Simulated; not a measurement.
**How settings change the result for liquid K2CO3 at 1100 K (108 atoms)**

One fixed geometry of liquid K2CO3 at 1100 K (108 atoms) is solved on a ladder of settings. A setting counts as converged where the r.m.s. difference of forces stays under 1 % of the r.m.s. force.

Main program and level: unnamed code; Kohn-Sham DFT, PBE, PAW (set soft_2), plane waves.

This is a report of a sequence of runs, with most program output left out.

**1. Set-up**

The cell holds 108 atoms: 18 C, 54 O and 36 K. Cell: a = 12.892 Å, b = 12.892 Å, c = 12.892 Å, α = 90.0°, β = 90.0°, γ = 90.0°. 36 K+, 18 CO3 2- placed at random, at 1.93 g/cm³; overlaps pushed apart, then 10 ps at 1500 K with harmonic planar carbonate ions with charges +1 on C and -1 on O; Joung-Cheatham ions (J. Phys. Chem. B 112, 9020 (2008)); charges of ions scaled by 0.8. Snapshot after 20 ps at 1100 K and fixed volume. The starting density is a measured one.

Before any run, some limits are plain. The starting topology of bonds comes from the classical model, and needn't be the one that DFT or experiment would give. Only the Γ point is sampled in the main run, in a cell whose shortest periodic width is 13 Å.

**2. Plane-wave single point**

The first run fixes the reference, at a cutoff of 420 eV.

The input, input.yaml:

```yaml
crystal:
  lattice:
    - [12.89176, 0.0, 0.0]
    - [0.0, 12.89176, 0.0]
    - [0.0, 0.0, 12.89176]
  atoms:
    - { symbol: C, position: [0.24782, 0.39082, 0.6694] }
    - { symbol: O, position: [0.16002, 0.3771, 0.70888] }
    - { symbol: O, position: [0.31356, 0.31801, 0.66163] }
    - { symbol: O, position: [0.27245, 0.48865, 0.65922] }
    - { symbol: C, position: [0.9085, 0.59623, 0.98493] }
    - { symbol: O, position: [0.90966, 0.6853, 0.01927] }
    - { symbol: O, position: [0.83927, 0.56401, 0.92597] }
    - { symbol: O, position: [0.99488, 0.54414, 0.00923] }
    - { symbol: C, position: [0.84089, 0.16064, 0.19352] }
    - { symbol: O, position: [0.88428, 0.24767, 0.1809] }
    - { symbol: O, position: [0.76094, 0.14882, 0.1537] }
    - { symbol: O, position: [0.87042, 0.09118, 0.26783] }
    - { symbol: C, position: [0.7906, 0.10246, 0.61971] }
    - { symbol: O, position: [0.69366, 0.13458, 0.62247] }
    - { symbol: O, position: [0.82251, 0.03691, 0.68185] }
    - { symbol: O, position: [0.85324, 0.16564, 0.56338] }
    - { symbol: C, position: [0.9937, 0.06249, 0.89216] }
    - { symbol: O, position: [0.00699, 0.15569, 0.88415] }
    - { symbol: O, position: [0.9083, 0.02539, 0.91315] }
    - { symbol: O, position: [0.07732, 0.0154, 0.91266] }
    - { symbol: C, position: [0.30076, 0.95558, 0.64073] }
    - { symbol: O, position: [0.25289, 0.87155, 0.63634] }
    - { symbol: O, position: [0.40523, 0.95448, 0.62159] }
    - { symbol: O, position: [0.25906, 0.03298, 0.67807] }
    - { symbol: C, position: [0.24961, 0.95761, 0.26269] }
    - { symbol: O, position: [0.21875, 0.99747, 0.17695] }
    - { symbol: O, position: [0.19457, 0.88711, 0.29225] }
    - { symbol: O, position: [0.33723, 0.9847, 0.29103] }
    - { symbol: C, position: [0.63949, 0.38254, 0.86797] }
    - { symbol: O, position: [0.60391, 0.47192, 0.84812] }
    - { symbol: O, position: [0.7294, 0.36221, 0.90737] }
    - { symbol: O, position: [0.57424, 0.30109, 0.83619] }
    - { symbol: C, position: [0.22275, 0.33095, 0.00383] }
    - { symbol: O, position: [0.2349, 0.23477, 0.01889] }
    - { symbol: O, position: [0.17552, 0.38474, 0.07507] }
    - { symbol: O, position: [0.25652, 0.37556, 0.92684] }
    - { symbol: C, position: [0.56473, 0.98874, 0.97356] }
    - { symbol: O, position: [0.61263, 0.91211, 0.9385] }
    - { symbol: O, position: [0.50809, 0.03105, 0.91163] }
    - { symbol: O, position: [0.55111, 0.00427, 0.07483] }
    - { symbol: C, position: [0.22527, 0.30008, 0.40094] }
    - { symbol: O, position: [0.19567, 0.2146, 0.43645] }
    - { symbol: O, position: [0.31815, 0.3222, 0.42138] }
    - { symbol: O, position: [0.16693, 0.36694, 0.37165] }
    - { symbol: C, position: [0.52884, 0.34045, 0.29401] }
    - { symbol: O, position: [0.56778, 0.41716, 0.24942] }
    - { symbol: O, position: [0.54988, 0.31018, 0.38037] }
    - { symbol: O, position: [0.47042, 0.28718, 0.2351] }
    - { symbol: C, position: [0.69142, 0.82512, 0.2953] }
    - { symbol: O, position: [0.66256, 0.74576, 0.24008] }
    - { symbol: O, position: [0.62501, 0.88496, 0.31586] }
    - { symbol: O, position: [0.79464, 0.82448, 0.30375] }
    - { symbol: C, position: [0.59471, 0.70707, 0.63249] }
    - { symbol: O, position: [0.5301, 0.76052, 0.59333] }
    - { symbol: O, position: [0.66468, 0.74488, 0.69592] }
    - { symbol: O, position: [0.60185, 0.60888, 0.61626] }
    - { symbol: C, position: [0.30195, 0.65318, 0.33149] }
    - { symbol: O, position: [0.35175, 0.68236, 0.25631] }
    - { symbol: O, position: [0.3436, 0.6338, 0.42235] }
    - { symbol: O, position: [0.21296, 0.62196, 0.3231] }
    - { symbol: C, position: [0.34399, 0.71091, 0.96128] }
    - { symbol: O, position: [0.3601, 0.79603, 0.99682] }
    - { symbol: O, position: [0.25239, 0.68951, 0.93379] }
    - { symbol: O, position: [0.42564, 0.6619, 0.92559] }
    - { symbol: C, position: [0.01705, 0.71896, 0.70331] }
    - { symbol: O, position: [0.97137, 0.79257, 0.67032] }
    - { symbol: O, position: [0.07821, 0.66682, 0.64383] }
    - { symbol: O, position: [0.99486, 0.6766, 0.78734] }
    - { symbol: C, position: [0.87964, 0.45641, 0.43305] }
    - { symbol: O, position: [0.93172, 0.50233, 0.37371] }
    - { symbol: O, position: [0.80116, 0.49246, 0.47641] }
    - { symbol: O, position: [0.91485, 0.3712, 0.45258] }
    - { symbol: K, position: [0.55135, 0.09676, 0.27536] }
    - { symbol: K, position: [0.01824, 0.04428, 0.13781] }
    - { symbol: K, position: [0.45557, 0.2307, 0.96812] }
    - { symbol: K, position: [0.44922, 0.46652, 0.52932] }
    - { symbol: K, position: [0.72748, 0.27885, 0.469] }
    - { symbol: K, position: [0.40642, 0.468, 0.87019] }
    [... 24 atom lines left out ...]
    - { symbol: K, position: [0.85504, 0.62278, 0.23154] }
    - { symbol: K, position: [0.07449, 0.7972, 0.91543] }
    - { symbol: K, position: [0.53647, 0.58885, 0.38485] }
    - { symbol: K, position: [0.27347, 0.18772, 0.20335] }
    - { symbol: K, position: [0.73539, 0.38068, 0.10923] }
    - { symbol: K, position: [0.22261, 0.18738, 0.80045] }
kpoints:
  mp_grid: { grid: [1, 1, 1] }
hamiltonian:
  xc: pbe
scf:
  occupations: { method: fixed }
output:
  forces: true
  stress: true
  populations: true
  dos:
    method: { smearing: { sigma: 0.08 } }
    de: 0.1
    projected: { site_lists: { C: [C], K: [K], O: [O] } }
  eigenvalues: true
  write_density: true
  write_potential: true
  volumetric_format: npy
```

Command:

```bash
$ dft run input.yaml --threads 4 --pin off --max-ram 8192MiB --backend cpu --events-out ev --progress --plain --runs-dir out
```

Elapsed: 22 s, on 4 threads of Intel Xeon 6975P-C (Granite Rapids), shared host; peak memory 3 GiB.

The program notes that the exchange-correlation potential is rough where the density is thin.

The run gave:

```yaml
free_energy: -90550.1677 eV
free_energy_per_atom: -838.4275 eV/atom
scf_cycles: 11
pressure: 5.498 GPa
r_m_s_force_component: 2.36 eV/Å
longest_force: 12.02 eV/Å
fermi_energy: 4.126 eV
spacing_of_highest_filled_and_lowest_empty_level: 0.9462 eV
spilling_of_the_projection: 0.008692
```

The r.m.s. force component of 2.4 eV/Å and the pressure of 5.5 GPa set the scale for the differences below.

**3. Functional r2SCAN (500 eV)**

The meta-GGA r2SCAN uses the kinetic energy density as well as the density and its gradient. Besides, the cutoff goes from 420 to 500 eV.

This step: Kohn-Sham DFT, r2SCAN, PAW (set soft_2), plane waves.

input.yaml, the sections that differ from step 2:

```yaml
hamiltonian:
  xc: r2scan
output:
  forces: true
  stress: true
  populations: true
  dos:
    method: { smearing: { sigma: 0.1 } }
    de: 0.1
    projected: { site_lists: { C: [C], K: [K], O: [O] } }
  eigenvalues: true
# crystal, kpoints, scf: as in step 2
```

Elapsed: 43 s, on 4 threads; peak memory 5.9 GiB.

Forces differ from the reference by 228 meV/Å r.m.s., 9.7 % of their size; the pressure by -1.9 GPa and the gap by +0.54 eV. It took 43 s and 11 cycles; the reference's time can't be set against it, since the two runs asked for unlike analyses.

**4. K-mesh 2×2×2**

A denser mesh tests the sampling of the Brillouin zone.

This step: Kohn-Sham DFT, PBE, PAW (set soft_2), plane waves.

input.yaml: that of step 3 with these lines changed.

```diff
@@ -8,5 +8,5 @@
 kpoints:
-  mp_grid: { grid: [1, 1, 1] }
+  mp_grid: { grid: [2, 2, 2] }
 hamiltonian:
-  xc: r2scan
+  xc: pbe
 scf:
```

It took 3.4 min on 4 threads; peak memory 7.4 GiB.

The program notes that it cut back its work space to fit the memory limit.

Forces differ from the reference by 0.68 meV/Å r.m.s., 0.029 % of their size, well within a tolerance of 1 %. It took 3.4 min and 11 cycles; the reference's time can't be set against it, since the two runs asked for unlike analyses.

**5. Functional r2SCAN (500 eV)**

This step: Kohn-Sham DFT, r2SCAN, PAW (set soft_2), plane waves.

input.yaml, the sections that differ from step 4:

```yaml
kpoints:
  mp_grid: { grid: [1, 1, 1] }
hamiltonian:
  xc: r2scan
output:
  forces: true
  stress: true
  populations: true
  dos:
    method: { smearing: { sigma: 0.15 } }
    de: 0.1
    projected: { site_lists: { C: [C], K: [K], O: [O] } }
  eigenvalues: true
# crystal, scf: as in step 4
```

The job ended after 42 s (4 threads; peak memory 5.9 GiB).

Forces differ from the reference by 228 meV/Å r.m.s., 9.7 % of their size; the pressure by -1.9 GPa and the gap by +0.54 eV. It took 42 s and 11 cycles; the reference's time can't be set against it, since the two runs asked for unlike analyses.

**6. Support functions low**

With localised support functions most steps grow linearly with size, though the diagonalisation grows faster unless the density matrix is cut; this run measures error and cost at this size.

This step: Kohn-Sham DFT, PBE, PAW (set soft_2), localised support functions (low).

input.yaml, the sections that differ from step 5:

```yaml
hamiltonian:
  xc: pbe
scf:
  occupations: { method: fixed }
  eigensolver: { kind: { support_functions: { accuracy: low } } }
  max_iter: 150
output:
  forces: true
  stress: true
  populations: true
  dos:
    method: { smearing: { sigma: 0.1 } }
    de: 0.1
    projected: { site_lists: { C: [C], K: [K], O: [O] } }
  eigenvalues: true
# crystal, kpoints: as in step 5
```

It took 1.7 min on 4 threads; peak memory 4.3 GiB; 6.6 min of CPU time.

The program notes that the band table was not solved further than the SCF left it and it switched symmetry off.

Keys that differ from the reference: support_functions.accuracy = "low" and scf.max_iter = 150.

Forces differ from the reference by 6.2 meV/Å r.m.s., 0.26 % of their size, well within a tolerance of 1 %; the energy by -4.8 meV/atom. It took 1.7 min and 13 cycles; the reference's time can't be set against it, since the two runs asked for unlike analyses.

**7. Dispersion D4**

Semilocal functionals miss long-range dispersion, so a term for it is added. Such a term doesn't depend on the density, so the levels stay.

This step: Kohn-Sham DFT, PBE+D4, PAW (set soft_2), plane waves.

input.yaml, the sections that differ from step 6:

```yaml
hamiltonian:
  xc: pbe
  dispersion: d4
scf:
  occupations: { method: fixed }
output:
  forces: true
  stress: true
  populations: true
  dos:
    method: { smearing: { sigma: 0.08 } }
    de: 0.1
    projected: { site_lists: { C: [C], K: [K], O: [O] } }
  eigenvalues: true
# crystal, kpoints: as in step 6
```

It took 19 s on 4 threads; peak memory 3 GiB.

Forces differ from the reference by 5.2 meV/Å r.m.s., 0.22 % of their size; the pressure by -0.57 GPa.

**8. Cutoff 600 eV**

A higher cutoff tests whether the basis of the reference is converged. It goes from 420 to 600 eV.

This step: Kohn-Sham DFT, PBE, PAW (set soft_2), plane waves.

input.yaml, the sections that differ from step 7:

```yaml
hamiltonian:
  xc: pbe
output:
  forces: true
  stress: true
  populations: true
  dos:
    method: { smearing: { sigma: 0.15 } }
    de: 0.1
    projected: { site_lists: { C: [C], K: [K], O: [O] } }
  eigenvalues: true
basis:
  ecutwfc: "600 eV"
# crystal, kpoints, scf: as in step 7
```

Elapsed: 31 s, on 4 threads; peak memory 4.6 GiB.

Forces differ from the reference by 3.7 meV/Å r.m.s., 0.16 % of their size, well within a tolerance of 1 %; the energy by -3.8 meV/atom. It took 31 s and 11 cycles; the reference's time can't be set against it, since the two runs asked for unlike analyses.

**9. Spin polarised**

Spin is switched on, but no starting moments are typed.

input.yaml, the sections that differ from step 8:

```yaml
scf:
  occupations: { method: fixed }
  lower_state_search: "off"
output:
  forces: true
  stress: true
  populations: intrinsic
  dos:
    method: { smearing: { sigma: 0.08 } }
    de: 0.1
    projected: { site_lists: { C: [C], K: [K], O: [O] } }
  eigenvalues: true
magnetization:
  spin_polarized: true
# crystal, kpoints, hamiltonian: as in step 8
# basis: removed
```

Run time: 23 s. Hardware: 4 threads; peak memory 3.4 GiB; 86 s of CPU time.

The program notes that spin was on with no starting moments.

Keys that differ from the reference: magnetization.spin_polarized = true and scf.lower_state_search = "off".

Forces differ from the reference by 0.015 meV/Å r.m.s., 6.0e-4 % of their size. The run ended on the unpolarised solution; from a start without moments that doesn't show that none is preferred.

Read from the output:

* free energy: -90550.1677 eV
* free energy per atom: -838.4275 eV/atom
* SCF cycles: 16
* pressure: 5.498 GPa
* r.m.s. force component: 2.36 eV/Å
* longest force: 12.02 eV/Å
* Fermi energy: 4.126 eV
* gap (highest filled to lowest empty level): 0.9461 eV

Length of the force by element and coordination:

```csv
element,coordination,atoms,mean length of the force (eV/Å),spread,least,most
C,all,18,4.87,1.59,2.51,9.56
K,all,36,0.698,0.354,0.240,1.76
K,3,1,0.309,0,0.309,0.309
K,4,6,0.620,0.267,0.240,1.12
K,5,12,0.664,0.384,0.307,1.76
K,6,9,0.784,0.388,0.444,1.76
K,7,8,0.759,0.284,0.431,1.34
O,all,54,4.23,2.52,0.135,12.0
O,3,1,3.02,0,3.02,3.02
O,4,24,3.74,2.38,0.135,10.5
O,5,22,4.79,2.67,1.29,12.0
O,6,7,4.35,2.23,2.00,8.52
```

Intrinsic-atomic-orbital charges by element and coordination:

| element | coordination | atoms | mean charge (e) | spread | least | most |
| --- | --- | --- | --- | --- | --- | --- |
| C | all | 18 | 0.612 | 0.0227 | 0.541 | 0.646 |
| K | all | 36 | 0.848 | 0.0146 | 0.82 | 0.888 |
| K | 3 | 1 | 0.866 | 0 | 0.866 | 0.866 |
| K | 4 | 6 | 0.851 | 0.007 | 0.843 | 0.862 |
| K | 5 | 12 | 0.853 | 0.0111 | 0.837 | 0.875 |
| K | 6 | 9 | 0.846 | 0.0185 | 0.822 | 0.888 |
| K | 7 | 8 | 0.838 | 0.0127 | 0.82 | 0.853 |
| O | all | 54 | -0.769 | 0.0467 | -0.855 | -0.652 |
| O | 3 | 1 | -0.828 | 0 | -0.828 | -0.828 |
| O | 4 | 24 | -0.768 | 0.0502 | -0.855 | -0.652 |
| O | 5 | 22 | -0.767 | 0.0368 | -0.844 | -0.686 |
| O | 6 | 7 | -0.774 | 0.0581 | -0.842 | -0.684 |

States in the cell by windows of 1 eV, zero at the Fermi level; the larger projections on atomic orbitals stand beside the total:

| from (eV) | to (eV) | total up | total down | O p | K s | C p | K p |
| --- | --- | --- | --- | --- | --- | --- | --- |
| -18 | -17 | 0.2 | 0.2 | 0.0 | 0.0 | 0.1 | 0.0 |
| -17 | -16 | 0.0 | 0.0 | 0.0 | 0.0 | 0.0 | 0.0 |
| -16 | -15 | 19.9 | 19.9 | 0.2 | 0.1 | 0.1 | 39.3 |
| -15 | -14 | 56.3 | 56.3 | 0.9 | 0.3 | 0.2 | 111.0 |
| -14 | -13 | 29.7 | 29.7 | 0.7 | 0.2 | 0.1 | 58.3 |
| -13 | -12 | 2.1 | 2.1 | 0.1 | 0.0 | 0.0 | 4.2 |
| -12 | -10 | 0.0 | 0.0 | 0.0 | 0.0 | 0.0 | 0.0 |
| -10 | -9 | 2.3 | 2.3 | 2.6 | 0.2 | 0.0 | 0.1 |
| -9 | -8 | 16.4 | 16.4 | 18.4 | 0.9 | 1.8 | 0.5 |
| -8 | -7 | 33.3 | 33.3 | 41.6 | 0.7 | 14.3 | 0.7 |
| -7 | -6 | 18.9 | 18.9 | 24.3 | 0.3 | 7.5 | 0.3 |
| -6 | -5 | 1.1 | 1.1 | 1.5 | 0.0 | 0.3 | 0.0 |
| -5 | -4 | 1.9 | 1.9 | 3.6 | 0.1 | 0.0 | 0.0 |
| -4 | -3 | 31.5 | 31.5 | 60.0 | 1.2 | 0.2 | 0.3 |
| -3 | -2 | 35.4 | 35.4 | 68.2 | 0.9 | 0.1 | 0.3 |
| -2 | -1 | 14.8 | 14.8 | 28.9 | 0.1 | 0.0 | 0.1 |
| -1 | 0 | 5.9 | 5.9 | 11.5 | 0.0 | 0.0 | 0.0 |
| 0 | 1 | 1.3 | 1.3 | 1.0 | 1.3 | 0.0 | 0.0 |
| 1 | 2 | 2.6 | 2.6 | 0.2 | 3.8 | 0.1 | 0.0 |
| 2 | 3 | 8.3 | 8.3 | 1.0 | 10.7 | 0.7 | 0.1 |
| 3 | 4 | 19.7 | 19.7 | 4.0 | 15.3 | 3.7 | 0.2 |
| 4 | 5 | 30.8 | 30.8 | 6.3 | 10.2 | 6.8 | 0.1 |

The curve was stored every 0.10 eV, coarse against its broadening of 0.08 eV, so these counts are rough.

With fixed occupations the program's Fermi level is the highest filled level.

Between -26 and -18 eV lie 108 more states.

The stored curve holds about 648 of the 720 electrons; the rest, give or take the few that broadening carries across the Fermi level, lie in deeper levels below its range.

The levels nearest the highest filled one (over half full), pooled over k-points and spins:

```csv
level less the highest filled one (eV),occupation
-0.690,1
-0.690,1
-0.615,1
-0.615,1
0,1
0,1
0.946,0
0.946,0
1.73,0
1.73,0
1.80,0
1.80,0
```

**10. Cutoff 300 eV**

A lower cutoff means fewer plane waves; the question is what that does to the forces. It goes from 420 to 300 eV.

input.yaml, the sections that differ from step 9:

```yaml
scf:
  occupations: { method: fixed }
output:
  forces: true
  stress: true
  populations: true
  dos:
    method: { smearing: { sigma: 0.1 } }
    de: 0.1
    projected: { site_lists: { C: [C], K: [K], O: [O] } }
  eigenvalues: true
basis:
  ecutwfc: "300 eV"
# crystal, kpoints, hamiltonian: as in step 9
# magnetization: removed
```

Elapsed: 12 s, on 4 threads; peak memory 2 GiB.

The program notes that the cutoff lies under the one recommended for these potentials.

Forces differ from the reference by 106 meV/Å r.m.s., 4.5 % of their size, over a tolerance of 1 %; the energy by +262 meV/atom, the pressure by +0.28 GPa and the gap by -0.013 eV. The setting is coarser than the default on purpose.

**11. A run with a doubtful setting**

The input is spoilt on purpose; the run shows how that looks.

This step: Kohn-Sham DFT, PBE, PAW (set soft_2), localised support functions (medium).

input.yaml, the sections that differ from step 10:

```yaml
scf:
  occupations: { method: fixed }
  eigensolver: { kind: { support_functions: { accuracy: medium, radius: 2.0 } } }
  max_iter: 100
output:
  forces: true
# crystal, kpoints, hamiltonian: as in step 10
# basis: removed
```

The job ended after 2.2 s (4 threads; peak memory 0.42 GiB).

The program refuses radii under 3.81 Å for these atoms at this level.

**12. With scf.initial_density.chi_scale = 0.3**

Changed here: scf.initial_density.chi_scale = 0.3.

This step: Kohn-Sham DFT, PBE, PAW (set soft_2), plane waves.

input.yaml, the sections that differ from step 11:

```yaml
scf:
  occupations: { method: fixed }
  initial_density: { chi_scale: 0.3 }
output:
  forces: true
  stress: true
  populations: intrinsic
  dos:
    method: { smearing: { sigma: 0.08 } }
    de: 0.1
    projected: { site_lists: { C: [C], K: [K], O: [O] } }
  eigenvalues: true
# crystal, kpoints, hamiltonian: as in step 11
```

The job ended after 38 s (4 threads; peak memory 2.9 GiB).

Forces differ from the reference by 0.021 meV/Å r.m.s., 9.0e-4 % of their size, well within a tolerance of 1 %. It took 38 s and 20 cycles; the reference's time can't be set against it, since the two runs asked for unlike analyses.

[end of part 1 of 2]

[Logs are printed without paths, hosts, clocks, repeated set-up lines and the standing remarks that a program may print on its own settings, such as how far it seeks lower states.]

[Hosts, paths, dates, database ids (printed as entryN), source tags and the programs' standing remarks are cut or masked in the printed files.]
